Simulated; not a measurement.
# The self-interstitial Mg_i (4-fold void) in MgH2 (P4_2/mnm) at charge 0, part 2 of 3

Aim: the structure, spin and electronic states of Mg_i (4-fold void) in MgH2 (P4_2/mnm) with charge 0. The model is a cell of 72 host atoms with 1 Mg put in.

Plane-wave PAW DFT, PBEsol; relaxation and single points of a defect supercell.

So far: The structure; Relaxation, PBEsol.

## 3. Single point

Level of this step: plane-wave PAW DFT, PBEsol; single point of a neutral defect supercell on the structure relaxed with PBEsol.

Defect states can disperse in a cell of this size, so the energy is taken again at a 2×2×2 shifted mesh, on the relaxed structure. This run also reports how far each state near the gap is spread.

The sampling is now a 2×2×2 shifted mesh.

Contents of q0.point/input.yaml:

```yaml
crystal:
  checkpoint: "../q0.relax.run"
  host: checkpoint
basis:
  ecutwfc: 420
  xc_grid: 2
hamiltonian:
  xc: pbesol
kpoints:
  mp_grid: { grid: [2, 2, 2], shift: [0.5, 0.5, 0.5] }
scf:
  occupations: { method: fermi_dirac, width: 0.01 }
  max_iter: 60
output:
  forces: true
  eigenvalues: true
  charged_corrections:
    epsilon: [4.16, 4.16, 4.21]
    static_epsilon: [11.89, 11.89, 8.5]
    defect_position: [0.25, 0.0, 0.75]
  eigenstates: { localisation: true }
  populations: true
  band_densities: [{ bands: [v1, v1] }, { bands: [c1, c1] }]
  write_density: true
  write_potential: true
  volumetric_format: npy
checkpoint:
  read: "../q0.relax.run"
  write: "../q0.point.run"
  compress: false
  write_wavefunctions: false
  write_every: 100000
```

Launch:

```sh
$ dft run input.yaml --threads 4 --pin off --max-ram 7536MiB --backend cpu --events-out ev --progress --plain --runs-dir out
```

Numbers of over 12 decimals in the logs are rounded to 6 here.

What it wrote:

```text
[...]
crystal.checkpoint: the structure is that of <dir>, a `relax` run, at its step 11: its result, under pbesol at a charge of 0 e; 73 atoms read, 0 with a starting moment; crystal.structure_sha256 for this input is
[...]
Crystal: 73 atoms, lattice volume = 723.489 Å³
Basis set: ecut = 420 eV, 14111 PW (Γ), exchange–correlation on 120×120×128 points (8 copies of the dense FFT grid, shifted against one another)
Bands: 222, of which v1, the nominal top of the filled ones, is band 149 counted from 1 (148 counted from 0)
Symmetry: 1 space group operations
[...]
k-points: 4 of 8 (time reversal used)
[...]
iter 1 solved again at ethr=1.60e-5 eV; its pass at ethr=3.10e-3 eV (dr2=4.77e-2 eV) is discarded
[...]
SCF iter   6: F=-48562.251269 eV  HF=-48562.251269 eV  |F-HF|=4.48e-9  |Δ(HF+E_count)|=   1.80e-7  Δρ=1.49e-6  dr2=1.67e-8  ethr=3.36e-11  ⟨swp⟩=15.8  Hψ=6392  notcnv=0
SCF 1 converged in 6 iterations: F = -48562.251269 eV  dr2 = 1.67e-8
[...]
SCF converged after 6 iterations
Free energy (F): -48562.251269 eV
[...]
Internal energy: -48562.251269 eV  (E = F + TS)
E sigma→0 (E₀):  -48562.251269 eV
Fermi energy:    6.076222 eV
[...]
--- Forces (eV/Å), atoms counted from 1 ---
  atom   1  Mg    -0.00103634     0.04751913    -0.00969361
  atom   2  Mg     0.00822381    -0.03160317    -0.02790394
  [... 7 atoms left out ...]
  atom  10  H      0.00905796     0.00246898    -0.04155283
  [... 2 atoms left out ...]
  atom  13  Mg    -0.00789370     0.05765444     0.02930007
  [... 2 atoms left out ...]
  atom  16  H     -0.01021573    -0.03406993     0.00592956
  atom  17  H     -0.03317483    -0.02969915    -0.08250209
  [... 3 atoms left out ...]
  atom  21  H      0.03137973     0.00694489     0.08999750
  [... 8 atoms left out ...]
  atom  30  H      0.01095854     0.04158483    -0.00904569
  atom  31  Mg     0.00536603    -0.01547454     0.01778367
  [... 1 atom left out ...]
  atom  33  H      0.02987363     0.02268323     0.07902454
  [... 2 atoms left out ...]
  atom  36  H     -0.01263140    -0.00258959     0.03794476
  [... 36 atoms left out ...]
  atom  73  Mg     0.00290332    -0.00120268     0.00027621
  max |Σ_I F_I| component: 1.56e-6 eV/Å
--- Band table (eV) ---
[...]
[... further k-points left out ...]
--- Löwdin populations: 73 sites ---
  site symbol       q [e]
     0     Mg      8.6060
     1     Mg      8.6152
  [... 7 atoms left out ...]
     9      H      1.6536
  [... 2 atoms left out ...]
    12     Mg      8.6356
  [... 2 atoms left out ...]
    15      H      1.6518
    16      H      1.6371
  [... 3 atoms left out ...]
    20      H      1.6646
  [... 8 atoms left out ...]
    29      H      1.6515
    30     Mg      8.6324
  [... 1 atom left out ...]
    32      H      1.6376
  [... 2 atoms left out ...]
    35      H      1.6537
  [... 36 atoms left out ...]
    72     Mg      8.6620
  spilling = 0.009324 (of n_electrons = 298.000000)
--- Band densities, each state counted as filled ---
  window                                       electrons  max residual (eV)  cut levels
  bands: [v1, v1]                               2.000000             1.7e-9           0
  bands: [c1, c1]                               2.000000             2.7e-4           0
```

It took 21 s on 4 threads of Intel Xeon 6975P-C (Granite Rapids), shared host; peak memory 2.9 GiB.

Under PBEsol at a 2×2×2 shifted mesh the largest force component on this structure is 0.10 eV/Å, so it isn't at rest in these settings.

States next to the filling edge at the first k-point, on the run's own zero (eigenstates.tsv). The participation number counts the atoms that a state is spread over, of 73; bands count from 0.

| spin | band | energy (eV) | occupation | participation | largest share on | share |
| --- | --- | --- | --- | --- | --- | --- |
| both | 143 | 1.792 | 2.00 | 30.1 | H28 | 0.07 |
| both | 144 | 1.900 | 2.00 | 36.5 | H6 | 0.06 |
| both | 145 | 1.926 | 2.00 | 34.2 | H40 | 0.06 |
| both | 146 | 1.984 | 2.00 | 27.4 | H24 | 0.08 |
| both | 147 | 2.177 | 2.00 | 41.9 | H42 | 0.04 |
| both | 148 | 5.746 | 2.00 | 67.0 | H30 | 0.02 |
| both | 149 | 6.404 | 0.00 | 47.3 | H10 | 0.05 |
| both | 150 | 6.462 | 0.00 | 54.2 | H30 | 0.03 |
| both | 151 | 6.524 | 0.00 | 65.3 | H33 | 0.02 |
| both | 152 | 6.667 | 0.00 | 59.0 | H64 | 0.03 |
| both | 153 | 6.833 | 0.00 | 59.1 | H30 | 0.03 |

Under PBEsol at the first k-point of a 2×2×2 shifted mesh, the highest filled state is spread over 67 of 73 atoms, and the lowest empty one, 0.66 eV above it, is spread over 47 of 73 atoms.

Valence electrons by atom (Löwdin), nearest atoms first, with the excess over far atoms of the same element, which can also hold differences between inequivalent host sites (the log counts sites from 0):

| atom | distance from the centre (Å) | electrons | excess |
| --- | --- | --- | --- |
| Mg73 | 0.75 | 8.662 | 0.063 |
| H36 | 1.59 | 1.654 | -0.014 |
| H16 | 1.62 | 1.652 | -0.016 |
| H17 | 1.98 | 1.637 | -0.031 |
| H33 | 2.01 | 1.638 | -0.030 |
| H10 | 2.52 | 1.654 | -0.014 |
| H30 | 2.55 | 1.652 | -0.016 |
| Mg31 | 2.59 | 8.632 | 0.033 |

Smooth density of the highest filled band in the ac plane at fractional y = 0.000, through the centre, with atoms of Mg within 0.45 Å of it.

Ten steps, logarithmic in the rise over the least value, from '_' (0.62 × 1e-3 Å⁻³) to '@' (9.11 × 1e-3 Å⁻³), each cell a mean:
```
####%%%%##******##%%############**==..__==**####**
##%%%%%%####****##%%%%##**######**==..__--++######
%%%%%%%%####******##%%%%%%%%####++==--::--++**####
##########**********##########**++++====++++**####
######************####%%######****++++******######
%%%%%%##**++++**##%%%%%%%%##****##******##########
%%@@@@%%##==++++##@@@@@@%%**++**############******
%%@@@@@@##**##**##@@@@@@%%##%%**############**%%%%
%%@@@@@@%%++**++##%%@@@@%%####**############****##
%%@@@@%%##++==++**%%%%%%%%##**########**####****##
%%%%%%####********################************####
######************############****++++++++++**####
%%%%####********####%%%%%%####**++==----==++**####
##%%%%####******##%%%%%%######**++--..::==**######
**##%%%%##******##%%%%##****####**--____==**####**
%%####%%##**++**##%%####%%##**##**==::..==**##**##
##**##%%##**++**######**##****##**++----==**##****
**##%%####++++++**####**++**####**++====++********
**######**++====++**####**********++++++++++******
********++======++**********++++++++++++++++++++**
********++======++**####******++++++++++++++******
****####**++==++**######********++++==++++****##**
++**####**++++**##%%%%**++++**##**++====++**####++
%%####%%##**++**##%%####%%##**##**==::::==**##**##
```
Columns run along a (9.0 Å), rows up along c (9.0 Å). Atoms in or near the plane, at fractional coordinates: Mg at (0.01, 0.00), Mg at (0.01, 0.33), Mg at (0.94, 0.67), Mg at (0.49, 0.00), Mg at (0.49, 0.33), Mg at (0.56, 0.67), Mg at (0.25, 0.67).

Smooth density of the lowest empty band in the ac plane at fractional y = 0.000, through the centre, with atoms of Mg within 0.45 Å of it.

Values in units of 1e-2 Å⁻³, 13 rows by 16 columns, each cell a mean:
```
0.4 0.6 0.5 0.3 0.2 0.3 0.4 0.3 0.3 0.3 0.2 0.1 0.1 0.1 0.3 0.3
0.7 0.7 0.5 0.4 0.3 0.3 0.5 0.6 0.4 0.2 0.2 0.2 0.2 0.2 0.2 0.4
0.7 0.7 0.5 0.4 0.4 0.4 0.8 1.0 0.7 0.2 0.2 0.2 0.3 0.3 0.2 0.4
1.2 1.4 0.7 0.3 0.3 0.6 1.5 1.7 0.8 0.3 0.2 0.2 0.2 0.3 0.3 0.5
1.4 1.9 1.0 0.3 0.4 0.6 1.5 1.6 0.7 0.5 0.2 0.2 0.2 0.2 0.3 0.7
1.2 1.2 0.7 0.4 0.3 0.4 0.8 1.0 0.6 0.3 0.3 0.3 0.3 0.2 0.2 0.5
0.6 0.6 0.4 0.4 0.4 0.4 0.6 0.7 0.5 0.2 0.2 0.2 0.3 0.2 0.2 0.3
0.4 0.5 0.4 0.2 0.3 0.4 0.7 0.6 0.4 0.3 0.2 0.1 0.1 0.2 0.3 0.3
0.4 0.3 0.4 0.2 0.1 0.3 0.4 0.4 0.4 0.2 0.2 0.1 0.1 0.2 0.3 0.3
0.3 0.5 0.4 0.1 0.1 0.2 0.3 0.2 0.1 0.2 0.2 0.2 0.2 0.2 0.2 0.2
0.3 0.5 0.3 0.1 0.1 0.2 0.4 0.4 0.2 0.1 0.2 0.2 0.3 0.2 0.1 0.1
0.2 0.4 0.2 0.1 0.1 0.3 0.5 0.4 0.2 0.1 0.2 0.2 0.2 0.2 0.2 0.1
0.4 0.3 0.3 0.1 0.1 0.3 0.4 0.3 0.3 0.2 0.2 0.1 0.1 0.1 0.2 0.2
```
Columns run along a (9.0 Å), rows up along c (9.0 Å). Atoms in or near the plane, at fractional coordinates: Mg at (0.01, 0.00), Mg at (0.01, 0.33), Mg at (0.94, 0.67), Mg at (0.49, 0.00), Mg at (0.49, 0.33), Mg at (0.56, 0.67), Mg at (0.25, 0.67).

Valence density in the ac plane at fractional y = 0.000, through the centre, with atoms of Mg within 0.45 Å of it. It is the smooth field of the valence electrons, not physical close to the nuclei.

Values in e/Å³, 13 rows by 16 columns, each cell a mean:
```
 7  1  0  0  0  0  0  5  6  0  0  0  0  0  0  3
 0  0  0  0  0  0  0  0  0  0  0  0  0  0  0  0
 0  0  0  0  0  0  0  0  0  0  0  0  0  0  0  0
 0  0  0  4  6  0  0  0  3  4  0  0  0  0  2  5
 1  0  0  8 14  1  0  0  8 10  0  0  0  0  5 12
 0  0  0  0  0  0  0  0  0  0  0  0  0  0  0  0
 0  0  0  0  0  0  0  0  0  0  0  0  0  0  0  0
 2  0  0  0  0  0  0  1  1  0  0  0  0  0  0  1
18  2  0  0  0  0  0 12 14  1  0  0  0  0  0  7
 2  0  0  0  0  0  0  2  2  0  0  0  0  0  0  1
 0  0  0  0  0  0  0  0  0  0  0  0  0  0  0  0
 0  0  0  0  0  0  0  0  0  0  0  0  0  0  0  0
15  1  0  0  0  0  0  9 11  0  0  0  0  0  0  5
```
Columns run along a (9.0 Å), rows up along c (9.0 Å). Atoms in or near the plane, at fractional coordinates: Mg at (0.01, 0.00), Mg at (0.01, 0.33), Mg at (0.94, 0.67), Mg at (0.49, 0.00), Mg at (0.49, 0.33), Mg at (0.56, 0.67), Mg at (0.25, 0.67).

[end of part 2 of 3]

[Logs are printed without paths, hosts, clocks, repeated set-up lines and the standing remarks that a program may print on its own settings, such as how far it seeks lower states.]

[Hosts, paths, dates, database ids (printed as entryN), source tags and the programs' standing remarks are cut or masked in the printed files.]

[A defect's name tells the site on which it was built; relaxed atoms can leave that site.]

[For some hosts the program warned that the k-mesh of the response run may be too coarse for force constants and the static dielectric constant; such warnings are not shown here.]
